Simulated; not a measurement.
## C (Fd-3m, 2 atoms in the cell): stress along the axis against strain, fitted and tested on a withheld row

System: C (Fd-3m, 2 atoms in the cell), 2 C in the cell. From the study “C (Fd-3m, 2 atoms in the cell): modes against uniaxial strain along [001]”.

Method: DFT LDA, scalar-relativistic, plane waves, PAW; PAW set soft_1. Settings shared by all rows: cutoff 420 eV. The PAW files were made for PBE; the program adapts parts of them to the functional of the run, but their partial waves stay those of PBE, an approximation that was not tested in this session. Only the zone centre was solved, so an instability at another wavevector cannot show here.

Stress is positive in compression; energies are extrapolated to zero smearing, and E0 is that at rest; the edges not held and the atoms are relaxed in each cell.

The table, with one value held back:

| strain (%) | stress along the axis (GPa) |
| --- | --- |
| -4 | 43.61 |
| -3 | 32.58 |
| -2 | 21.63 |
| -1 | 10.76 |
| 0 | -0.01 |
| 1 | -10.64 |
| 2 | -21.12 |
| 3 | -31.42 |
| 4 | ? |

What stress along the axis should the row at strain = 4 % hold? Fit a suitable law to the other rows.

**Law.** Hooke's law makes the stress proportional to the strain at first, and higher-order elasticity bends the line, so a cubic is fitted; stress is positive in compression. In symbols, σ = c0 + c1 x + c2 x² + c3 x³, x in %, with stress along the axis in GPa.

**Fit.** Least squares on 8 rows gives c0 = -0.0077056, c1 = -10.7017, c2 = 0.065584 and c3 = 0.0037626.

```csv
strain (%),computed,fit,computed − fit
-4,43.61,43.608,0.002
-3,32.58,32.586,-0.006
-2,21.63,21.628,0.002
-1,10.76,10.756,0.004
0,-0.01,-0.008,-0.002
1,-10.64,-10.640,0.000
2,-21.12,-21.119,-0.001
3,-31.42,-31.421,0.001
```

The slope at zero strain gives a Young’s modulus of −100 c1 = 1070 GPa along [001].

**Prediction.** At strain = 4 % the law predicts -41.524 GPa. The computed value is -41.55 GPa, 0.026 below the prediction (0.1 % of it). The row lies beyond the fitted rows, so this is an extrapolation. The miss is 8.5 times the rms residual of the fit, 0.003.

Measured cost of this study's runs, whether or not they are used above (LDA, C, 2 atoms, cutoff 420 eV), all on 4 threads of Intel Xeon at 2.50GHz (Skylake/Cascade Lake), shared host:

| run | k-mesh | runs | wall time |
| --- | --- | --- | --- |
| cell relaxation | 10×10×10 | 1 | 6.4 s |
| cell relaxation | 12×12×12 | 10 | 5.5 to 19 s each |
| DFPT phonons | 12×12×12 | 9 | 31 to 93 s each |

[Logs are printed without paths, hosts, clocks, repeated set-up lines and the standing remarks that a program may print on its own settings, such as how far it seeks lower states.]

[Hosts, paths, dates, database ids (printed as entryN), source tags and the programs' standing remarks are cut or masked in the printed files.]
